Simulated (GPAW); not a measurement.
**Ge K ELNES/XANES of ZnGeP2 (I-42d) from DFT**

What does one-electron theory with a core hole give for the Ge K edge of ZnGeP2 (I-42d)?

Program: GPAW 26.7.0. Level of theory: X-ray absorption from dipole matrix elements to empty bands, plane-wave PAW LDA. Results are calculated unless marked as measured.

The database entry behind the starting cell differs from later determinations by our own check (c about 0.5 % long), so it need not match the best structure at ambient conditions.

## 1. The structure

It takes space group I-42d (No. 122, tetragonal). Conventional cell: a = 5.460 Å, b = 5.460 Å, c = 10.760 Å, α = 90.00°, β = 90.00°, γ = 90.00°. Nearest to Ge lie 4 P at 2.31 Å. Nearest to Zn lie 4 P at 2.40 Å. Nearest to P lie 2 Ge at 2.31 Å and 2 Zn at 2.40 Å. Farther neighbours are not listed.

Coordinates:

```cif
data_structure
_symmetry_space_group_name_H-M 'I-42d'
_symmetry_Int_Tables_number 122
_cell_length_a 5.4600
_cell_length_b 5.4600
_cell_length_c 10.7600
_cell_angle_alpha 90.000
_cell_angle_beta 90.000
_cell_angle_gamma 90.000
_cell_volume 320.77
loop_
_atom_site_label
_atom_site_type_symbol
_atom_site_symmetry_multiplicity
_atom_site_Wyckoff_symbol
_atom_site_fract_x
_atom_site_fract_y
_atom_site_fract_z
_atom_site_occupancy
Ge1 Ge 4 b 0.50000 0.00000 0.25000 1
Zn1 Zn 4 a 0.00000 0.50000 0.25000 1
P1 P 8 d 0.25000 0.76400 0.37500 1
```

## 2. The field without a hole

The ground state comes first: it tells whether the system has a gap, which decides how the excited electron is treated.

Input file scf.py:

```python
import numpy as np
from ase import Atoms
from ase.parallel import parprint, paropen
from gpaw import GPAW, PW, FermiDirac, Mixer, MixerDif, setup_paths
from gpaw.test import gen
setup_paths.insert(0, '.')
gen('Ge', name='nch1s', xcname='LDA', corehole=(1, 0, 0), write_xml=True)
from gpaw.mpi import world
world.barrier()

atoms = Atoms('Ge2Zn2P4',
    cell=[[-2.73, 2.73, 5.38],
     [2.73, -2.73, 5.38],
     [2.73, 2.73, -5.38]],
    scaled_positions=[[0.25, 0.75, 0.5],
     [0.5, 0.5, 0],
     [0.75, 0.25, 0.5],
     [0, 0, 0],
     [0.139, 0.625, 0.014],
     [0.875, 0.861, 0.486],
     [0.611, 0.125, 0.986],
     [0.375, 0.389, 0.514]],
    pbc=True)
atoms.calc = calc = GPAW(legacy_gpaw=True, mode=PW(430), xc='LDA', setups={0: 'nch1s'},
    kpts={'size': (7, 7, 7), 'gamma': True}, occupations=FermiDirac(0.05),
    charge=0, mixer=Mixer(0.1, 5, 50), maxiter=150,
    convergence={'density': 0.0001}, txt='scf.txt')
energy = atoms.get_potential_energy() + calc.get_reference_energy()
ef = calc.get_fermi_level()
out = dict(energy=energy, fermi=ef, forces=atoms.get_forces().tolist())
parprint(f'all-electron energy {energy:.4f} eV, Fermi level {ef:.4f} eV')
ev = np.array([[calc.get_eigenvalues(k, s) for k in range(len(calc.get_ibz_k_points()))] for s in range(calc.get_number_of_spins())])
out['homo'], out['lumo'], out['counts'] = ev[ev < ef].max(), ev[ev > ef].min(), sorted(set((ev < ef).sum((0, 2)).tolist()))
out['filled'] = (ev[:, 0] < ef).sum(1).tolist()
import json
with paropen('out.json', 'w') as f:
    json.dump(out, f)
```

Command:

```
$ OMP_NUM_THREADS=1 mpirun -n 4 gpaw python scf.py
```

Numbers of over 12 decimals in the logs are rounded to 6 here.

The log of the run:

```text
Input parameters:
  convergence: {density: 0.0001}
  kpts: {gamma: True,
         size: (7, 7, 7)}
  maxiter: 150
  mixer: {backend: pulay,
          beta: 0.1,
          method: separate,
          nmaxold: 5,
          weight: 50}
  mode: {ecut: 430.0,
         name: pw}
  occupations: {fixmagmom: False,
                name: fermi-dirac,
                width: 0.05}
  setups: {0: nch1s}

Initialize ...

[... PAW data sets ...]

Reference energy: -248701.862069  # eV

Spin-paired calculation

[... convergence settings ...]
Symmetries present (total): 4
  [... symmetry matrices ...]

343 k-points: 7 x 7 x 7 Monkhorst-Pack grid
52 k-points in the irreducible part of the Brillouin zone
       k-points in crystal coordinates                weights
   0:     0.00000000    0.00000000    0.00000000          1/343
   1:     0.14285714   -0.14285714    0.00000000          4/343
   2:     0.14285714   -0.14285714    0.14285714          4/343
   3:     0.14285714    0.00000000    0.00000000          8/343
   4:     0.14285714    0.14285714   -0.14285714          2/343
   5:     0.28571429   -0.28571429   -0.14285714          4/343
   6:     0.28571429   -0.28571429    0.00000000          4/343
   7:     0.28571429   -0.28571429    0.14285714          4/343
   8:     0.28571429   -0.28571429    0.28571429          4/343
   9:     0.28571429   -0.14285714   -0.14285714          8/343
          ...
  51:     0.42857143    0.42857143    0.42857143          8/343

Wave functions: Plane wave expansion
  Cutoff energy: 430.000 eV
  Number of coefficients (min, max): 3219, 3268
  Pulay-stress correction: 0.000000 eV/Ang^3 (de/decut=0.000000)
  Using FFTW library
  Wavefunction extrapolation:
    Improved wavefunction reuse through dual PAW basis

Occupation numbers: Fermi-Dirac:
  width: 0.0500  # eV

Eigensolver
   Davidson(niter=2)

Densities:
  Coarse grid: 32*32*32 grid
  Fine grid: 64*64*64 grid
  Total Charge: 0.000000

Density mixing:
  Method: separate
  Backend: pulay
  Linear mixing parameter: 0.1
  old densities: 5
  Width of damping distribution: 1.1
  Damping of long wavelength oscillations: 50

[... Hamiltonian set-up ...]
Number of atoms: 8
Number of atomic orbitals: 42
Number of bands in calculation: 36
Number of valence electrons: 52
Bands to converge: occupied

... initialized

Initializing position-dependent things.

Density initialized from atomic densities
Creating initial wave functions:
  36 bands from LCAO basis set

            P

        Ge

          Zn
           P   Ge
             P

              P
        Zn

Atomic positions and initial magnetic moments

Positions:
   0 Ge     2.730000    0.000000    2.690000    ( 0.0000,  0.0000,  0.0000)
   1 Ge     0.000000    0.000000    5.380000    ( 0.0000,  0.0000,  0.0000)
   2 Zn     0.000000    2.730000    2.690000    ( 0.0000,  0.0000,  0.0000)
   3 Zn     0.000000    0.000000    0.000000    ( 0.0000,  0.0000,  0.0000)
   4 P      1.365000   -1.288560    4.035000    ( 0.0000,  0.0000,  0.0000)
   5 P      1.288560    1.365000    6.725000    ( 0.0000,  0.0000,  0.0000)
   6 P      1.365000    4.018560   -1.345000    ( 0.0000,  0.0000,  0.0000)
   7 P      1.441440    1.365000    1.345000    ( 0.0000,  0.0000,  0.0000)

Unit cell:
           periodic     x           y           z      points  spacing
  1. axis:    yes   -2.730000    2.730000    5.380000    32     0.1522
  2. axis:    yes    2.730000   -2.730000    5.380000    32     0.1522
  3. axis:    yes    2.730000    2.730000   -5.380000    32     0.1207

  Lengths:   6.621948   6.621948   6.621948
  Angles:  131.305557 131.305557  71.328061

Effective grid spacing dv^(1/3) = 0.1698

iter:   1   -40.497172
iter:   2   -40.519406   -0.74  -1.07
iter:   3   -39.941274   -1.27  -1.12
iter:   4   -39.982706   -1.96  -1.40
iter:   5   -39.927447   -1.53  -1.56
iter:   6   -39.874734   -3.16  -2.30
iter:   7   -39.857028   -2.56  -2.30
iter:   8   -39.858544c  -4.08  -2.75
iter:   9   -39.857354c  -3.34  -2.74
iter:  10   -39.856909c  -4.33  -3.30
iter:  11   -39.856927c  -5.19  -3.30
iter:  12   -39.856850c  -4.94  -3.65
iter:  13   -39.856849c  -6.43  -4.05c
iter:  14   -39.856848c  -7.13  -4.43c
iter:  15   -39.856848c  -7.77c -4.42c

Converged after 15 iterations.

Dipole moment: (-0.321949, 0.321949, 0.000000) |e|*Ang

Energy contributions relative to reference atoms: (reference = -248701.862069)

Kinetic:        +53.316106
Potential:      -46.869580
External:        +0.000000
XC:             -46.205438
Entropy (-ST):   -0.000000
Local:           -0.097936
SIC:             +0.000000
--------------------------
Free energy:    -39.856848
Extrapolated:   -39.856848

Showing only first 2 kpts
 Kpt  Band  Eigenvalues  Occupancy
  0    24      4.88634    2.00000
  0    25      4.94311    1.99998
  0    26      6.27115    0.00000
  0    27      6.31989    0.00000

  1    24      4.41614    2.00000
  1    25      4.81490    2.00000
  1    26      6.59907    0.00000
  1    27      6.94526    0.00000

Fermi level: 5.53143

Gap: 1.218 eV
Transition (v -> c):
  (s=0, k=0, n=25, [0.00, 0.00, 0.00]) -> (s=0, k=22, n=26, [0.43, -0.43, 0.43])
Direct/indirect transitions are different
Direct gap: 1.328 eV
Transition at: (s=0, k=0, n=25, [0.00, 0.00, 0.00])

Forces in eV/Ang:
  0 Ge    0.00000    0.00000    0.00000
  1 Ge    0.00000    0.00000    0.00000
  2 Zn    0.00000    0.00000    0.00000
  3 Zn    0.00000    0.00000    0.00000
  4 P     0.00000   -0.83487    0.00000
  5 P     0.83487    0.00000   -0.00000
  6 P    -0.00000    0.83487    0.00000
  7 P    -0.83487   -0.00000   -0.00000
Scalar-relativistic atomic LDA calculation for Ge (Germanium, Z=32)
Core hole in 1s state (1s occupation: 2.0)
600 radial gridpoints.
|------------------------------------------------|
|------------------------------------------------|
[... the atom generator's iteration count ...]

Energy contributions:
-------------------------
Kinetic:    +2131.696277
XC:           -76.507741
Potential:  -4150.554705
-------------------------
Total:      -2095.366170

state      eigenvalue         ekin         rmax
-----------------------------------------------
1s^2.0 :  -401.842866   515.090131        0.031
2s^2.0 :   -50.305902    98.964053        0.176
2p^6.0 :   -44.029760    96.564637        0.141
3s^2.0 :    -6.161413    22.614711        0.543
3p^6.0 :    -4.240727    20.252387        0.543
3d^10.0:    -1.086330    14.971427        0.502
4s^2.0 :    -0.438785     2.517022        1.731
4p^2.0 :    -0.148734     1.354017        2.197
-----------------------------------------------
(units: Bohr and Hartree)

Generating PAW setup
Kinetic energy of the core from tauc = 2147.271331364656
Cutoffs:
rc(s)=1.900
rc(p)=1.900
rc(d)=1.900
rc(vbar)=1.710
rc(comp)=1.900
rc(nct)=1.900

Kinetic energy of the core states: 2123.954199
Charge: 0.0
Core electrons: 28.0
Valence electrons: 4.0
Pseudo-core charge: 2.362372
Shape function alpha=2.770
Pseudo-electron charge 6.607509
state    eigenvalue         norm
--------------------------------
4s(2) :    -0.438785     1.111852
*s    :     0.561215
4p(2) :    -0.148734     1.010717
*p    :     0.851266
*d    :     0.000000
--------------------------------

Diagonalizing with gridspacing h=0.050

state   all-electron     PAW
-------------------------------
4s:      -0.438785    -0.439067
4p:      -0.148734    -0.148919
*d:                    0.033272
*f:                    0.068661
-------------------------------
all-electron energy -248741.7189 eV, Fermi level 5.5314 eV
```

It took 28 s on 4 MPI ranks of Arm Neoverse V2, shared host; peak memory 0.26 GiB.

The mesh shows a gap of 1.22 eV, so the hole is first treated in a charged cell, without the excited electron.

## 3. Spectrum without a core hole, Ge atom 1

This cheap baseline ignores the attraction of the hole: it shows the absorber's empty states as they are in the ground state. The data set with a hole of occupation 0 only carries the core orbital.

The absorber has 4 P at 2.31 Å (tetrahedral, site symmetry -4).

Input file xas.py:

```python
import numpy as np
from ase import Atoms
from ase.parallel import parprint, paropen
from gpaw import GPAW, PW, FermiDirac, Mixer, MixerDif, setup_paths
from gpaw.test import gen
setup_paths.insert(0, '.')
gen('Ge', name='nch1s', xcname='LDA', corehole=(1, 0, 0), write_xml=True)
from gpaw.mpi import world
world.barrier()

atoms = Atoms('Ge2Zn2P4',
    cell=[[-2.73, 2.73, 5.38],
     [2.73, -2.73, 5.38],
     [2.73, 2.73, -5.38]],
    scaled_positions=[[0.25, 0.75, 0.5],
     [0.5, 0.5, 0],
     [0.75, 0.25, 0.5],
     [0, 0, 0],
     [0.139, 0.625, 0.014],
     [0.875, 0.861, 0.486],
     [0.611, 0.125, 0.986],
     [0.375, 0.389, 0.514]],
    pbc=True)
atoms.calc = calc = GPAW(legacy_gpaw=True, mode=PW(430), xc='LDA', setups={0: 'nch1s'},
    kpts={'size': (7, 7, 7), 'gamma': True}, occupations=FermiDirac(0.02),
    charge=0, mixer=Mixer(0.1, 5, 50), maxiter=150,
    convergence={'density': 0.0001}, txt='scf.txt')
energy = atoms.get_potential_energy() + calc.get_reference_energy()
ef = calc.get_fermi_level()
out = dict(energy=energy, fermi=ef, forces=atoms.get_forces().tolist())
parprint(f'all-electron energy {energy:.4f} eV, Fermi level {ef:.4f} eV')
ev = np.array([[calc.get_eigenvalues(k, s) for k in range(len(calc.get_ibz_k_points()))] for s in range(calc.get_number_of_spins())])
out['homo'], out['lumo'], out['counts'] = ev[ev < ef].max(), ev[ev > ef].min(), sorted(set((ev < ef).sum((0, 2)).tolist()))
out['filled'] = (ev[:, 0] < ef).sum(1).tolist()

from ase.units import Ha
from gpaw.xas import dipole_matrix_elements
nb = int(calc.get_number_of_electrons() / 2) + 98
top, nb = nb, nb + 8 + nb // 12
nscf = calc.fixed_density(kpts={'size': (5, 5, 5), 'gamma': True}, nbands=nb,
    convergence={'bands': top, 'eigenstates': 1e-5}, maxiter=60, txt='nscf.txt')
cell = atoms.cell.array
ops = [cell.T @ U.T @ np.linalg.inv(cell.T) for U in nscf.wfs.kd.symmetry.op_scc]
filled = [26]  # bands filled in the ground state, by spin
E = np.arange(-25, 34, 0.1)
fwhm = np.interp(E, [4, 25], [1.96, 3.5])
Y, X, zero, highest = 0, 0, 1e9, 1e9
for spin in range(nscf.get_number_of_spins()):
    wfs = nscf.wfs
    A = dipole_matrix_elements(wfs.setups[0])
    eps = np.zeros((wfs.kd.nibzkpts, nb))
    d = np.zeros((3, A.shape[1], wfs.kd.nibzkpts, nb), complex)
    for kpt in wfs.kpt_u:
        if kpt.s == spin and 0 in kpt.P_ani:
            eps[kpt.k] = kpt.eps_n * Ha
            d[:, :, kpt.k] = (kpt.weight * wfs.nspins / 2) ** 0.5 * np.inner(A, kpt.P_ani[0])
    world.sum(eps)
    world.sum(d)
    T = np.einsum('amkn,bmkn->abkn', d, d.conj()).real
    T = sum(np.einsum('ai,ijkn,bj->abkn', R, T, R) for R in ops) / len(ops)
    empty = np.ones_like(eps, bool) & (np.arange(nb) >= filled[spin])
    zero, highest = min(zero, eps[empty].min()), min(highest, eps[:, top - 1].min())
    lines = [(eps, T, empty)] if spin == 0 else lines + [(eps, T, empty)]
for eps, T, empty in lines:
    f = np.einsum('aakn->akn', T).reshape(3, -1)
    x = eps.ravel() - zero
    w = np.interp(x, E, fwhm) / 2.35482
    g = np.exp(-0.5 * ((E[:, None] - x) / w) ** 2) / (w * (2 * np.pi) ** 0.5)
    Y = Y + (f * empty.ravel()) @ g.T
    X = X + (f * ~empty.ravel()) @ g.T
out.update(E=E.round(2).tolist(), xas=Y.tolist(), xes=X.tolist(), zero=zero, valid=highest - zero, nk=len(eps), nb=nb)
for i in range(0, len(E), 10):
    parprint(f'{E[i]:7.2f}', *(f'{v:10.3e}' for v in Y[:, i]))
import json
with paropen('out.json', 'w') as f:
    json.dump(out, f)
```

Command:

```
$ OMP_NUM_THREADS=1 mpirun -n 4 gpaw python xas.py
```

The log of the run:

```text
Input parameters:
  convergence: {density: 0.0001}
  kpts: {gamma: True,
         size: (7, 7, 7)}
  maxiter: 150
  mixer: {backend: pulay,
          beta: 0.1,
          method: separate,
          nmaxold: 5,
          weight: 50}
  mode: {ecut: 430.0,
         name: pw}
  occupations: {fixmagmom: False,
                name: fermi-dirac,
                width: 0.02}
  setups: {0: nch1s}

Initialize ...

[...]
*p    :     0.851266
*d    :     0.000000
--------------------------------

Diagonalizing with gridspacing h=0.050

state   all-electron     PAW
-------------------------------
4s:      -0.438785    -0.439067
4p:      -0.148734    -0.148919
*d:                    0.033272
*f:                    0.068661
-------------------------------
all-electron energy -248741.7189 eV, Fermi level 5.3472 eV
[...]
32.00  9.003e-08  9.003e-08  8.505e-08
  33.00  8.691e-08  8.691e-08  8.492e-08
[key lines of the parts left out:]
Converged after 15 iterations.
Dipole moment: (-0.321949, 0.321949, 0.000000) |e|*Ang
Free energy:    -39.856848
Fermi level: 5.34715
```

Run time: 72 s. Hardware: 4 MPI ranks; peak memory 0.37 GiB.

The Ge K spectrum, Ge atom 1, no core hole (energy from the lowest empty level; intensity scaled to a mean of 1 over the first 20 eV; polarised curves are means over the symmetry-equivalent atoms):

```csv
E (eV),isotropic,ε ⊥ c,ε ∥ c
-2.0,0.00,0.00,0.00
-1.4,0.01,0.02,0.01
-0.8,0.06,0.07,0.05
-0.2,0.21,0.24,0.15
0.4,0.47,0.53,0.36
1.0,0.82,0.88,0.69
1.6,1.16,1.18,1.12
2.2,1.41,1.35,1.52
2.8,1.53,1.44,1.71
3.4,1.50,1.43,1.65
4.0,1.37,1.34,1.42
4.6,1.21,1.23,1.16
5.2,1.07,1.12,0.97
5.8,0.98,1.02,0.90
6.4,0.92,0.93,0.89
7.0,0.90,0.89,0.91
7.6,0.91,0.89,0.95
8.2,0.94,0.92,0.97
8.8,0.96,0.95,0.99
9.4,1.00,0.99,1.02
10.0,1.04,1.03,1.06
10.6,1.07,1.06,1.09
11.2,1.08,1.08,1.08
11.8,1.07,1.08,1.05
12.4,1.05,1.06,1.02
13.0,1.01,1.02,0.98
13.6,0.96,0.98,0.94
14.2,0.93,0.94,0.92
14.8,0.93,0.93,0.93
15.4,0.94,0.93,0.95
16.0,0.94,0.92,0.96
16.6,0.91,0.90,0.93
17.2,0.87,0.86,0.88
17.8,0.82,0.82,0.82
18.4,0.78,0.77,0.78
19.0,0.75,0.75,0.75
19.6,0.74,0.74,0.74
20.2,0.75,0.75,0.74
20.8,0.77,0.78,0.75
21.4,0.80,0.81,0.77
22.0,0.81,0.83,0.79
22.6,0.82,0.83,0.81
23.2,0.83,0.83,0.82
23.8,0.83,0.82,0.85
24.4,0.84,0.83,0.87
25.0,0.87,0.85,0.90
25.6,0.90,0.88,0.93
26.2,0.93,0.93,0.95
26.8,0.96,0.96,0.97
27.4,0.97,0.97,0.97
28.0,0.95,0.95,0.95
28.6,0.91,0.91,0.90
29.2,0.84,0.85,0.83
29.8,0.77,0.78,0.75
```

Main maxima below 29 eV (height): 3.0 eV (1.53), 11.2 eV (1.08) and 27.2 eV (0.97). A K edge sees empty p states on the absorber.

The same matrix elements for filled bands give the Ge K emission of Ge atom 1 (ground-state approximation; energy from the lowest empty level, largest value 1):

```csv
E (eV),emission
-24.00,0.00
-23.25,0.00
-22.50,0.00
-21.75,0.00
-21.00,0.00
-20.25,0.00
-19.50,0.00
-18.75,0.00
-18.00,0.00
-17.25,0.00
-16.50,0.00
-15.75,0.00
-15.00,0.00
-14.25,0.01
-13.50,0.04
-12.75,0.09
-12.00,0.15
-11.25,0.14
-10.50,0.08
-9.75,0.07
-9.00,0.10
-8.25,0.14
-7.50,0.20
-6.75,0.32
-6.00,0.60
-5.25,0.92
-4.50,0.99
-3.75,0.82
-3.00,0.59
-2.25,0.36
-1.50,0.18
-0.75,0.06
0.00,0.01
0.75,0.00
1.50,0.00
2.25,0.00
3.00,0.00
```

Emission maxima: -11.6 eV (0.16) and -4.8 eV (1.00).

## 4. Reference energy of the supercell

The photon energy needs a difference of total energies, so the cell and mesh of the coming hole run are first run without a hole.

scf.py, as its differences from that of step 2:

```diff
@@ -10,17 +10,25 @@
 
-atoms = Atoms('Ge2Zn2P4',
+atoms = Atoms('Ge4Zn4P8',
     cell=[[-2.73, 2.73, 5.38],
      [2.73, -2.73, 5.38],
-     [2.73, 2.73, -5.38]],
-    scaled_positions=[[0.25, 0.75, 0.5],
+     [5.46, 5.46, 0]],
+    scaled_positions=[[0, 0.5, 0.25],
+     [0.5, 0, 0.75],
      [0.5, 0.5, 0],
-     [0.75, 0.25, 0.5],
+     [0, 0, 0.5],
+     [0.5, 0, 0.25],
+     [0, 0.5, 0.75],
      [0, 0, 0],
-     [0.139, 0.625, 0.014],
-     [0.875, 0.861, 0.486],
-     [0.611, 0.125, 0.986],
-     [0.375, 0.389, 0.514]],
+     [0.5, 0.5, 0.5],
+     [0.132, 0.618, 0.007],
+     [0.632, 0.118, 0.507],
+     [0.632, 0.618, 0.243],
+     [0.132, 0.118, 0.743],
+     [0.118, 0.632, 0.493],
+     [0.618, 0.132, 0.993],
+     [0.118, 0.132, 0.257],
+     [0.618, 0.632, 0.757]],
     pbc=True)
 atoms.calc = calc = GPAW(legacy_gpaw=True, mode=PW(430), xc='LDA', setups={0: 'nch1s'},
-    kpts={'size': (7, 7, 7), 'gamma': True}, occupations=FermiDirac(0.05),
+    kpts={'size': (3, 3, 3), 'gamma': True}, occupations=FermiDirac(0.02),
     charge=0, mixer=Mixer(0.1, 5, 50), maxiter=150,
```

Command:

```
$ OMP_NUM_THREADS=1 mpirun -n 4 gpaw python scf.py
```

The log of the run:

```text
Input parameters:
  convergence: {density: 0.0001}
  kpts: {gamma: True,
         size: (3, 3, 3)}
  maxiter: 150
  mixer: {backend: pulay,
          beta: 0.1,
          method: separate,
          nmaxold: 5,
          weight: 50}
  mode: {ecut: 430.0,
         name: pw}
  occupations: {fixmagmom: False,
                name: fermi-dirac,
                width: 0.02}
  setups: {0: nch1s}

Initialize ...

[...]
4s(2) :    -0.438785     1.111852
*s    :     0.561215
4p(2) :    -0.148734     1.010717
*p    :     0.851266
*d    :     0.000000
--------------------------------

Diagonalizing with gridspacing h=0.050

state   all-electron     PAW
-------------------------------
4s:      -0.438785    -0.439067
4p:      -0.148734    -0.148919
*d:                    0.033272
*f:                    0.068661
-------------------------------
all-electron energy -497483.3630 eV, Fermi level 5.4072 eV
[key lines of the parts left out:]
Converged after 25 iterations.
Dipole moment: (-0.000000, -0.000000, -24.696085) |e|*Ang
Free energy:    -79.638901
Fermi level: 5.40717
```

Elapsed: 56 s, on 4 MPI ranks; peak memory 0.32 GiB; 3.7 min of CPU time.

Reference energy: -497483.363 eV with the cores included.

(Continued in part 2 of 2.)

[Banner, clock and machine lines of the logs are left out without a mark of their own.]

[Logs are printed without paths, hosts, clocks, repeated set-up lines and the standing remarks that a program may print on its own settings, such as how far it seeks lower states.]

[Hosts, paths, dates, database ids (printed as entryN), source tags and the programs' standing remarks are cut or masked in the printed files.]

[Lists of maxima count a maximum above −3 eV only where it reaches 4 % of the highest in the window and stands out from its surroundings by 2 % of it (1.5 % where it reaches 55 %); shoulders and weaker maxima are passed over, and of the rest the first, up to two pre-edge ones and the few strongest are named.]
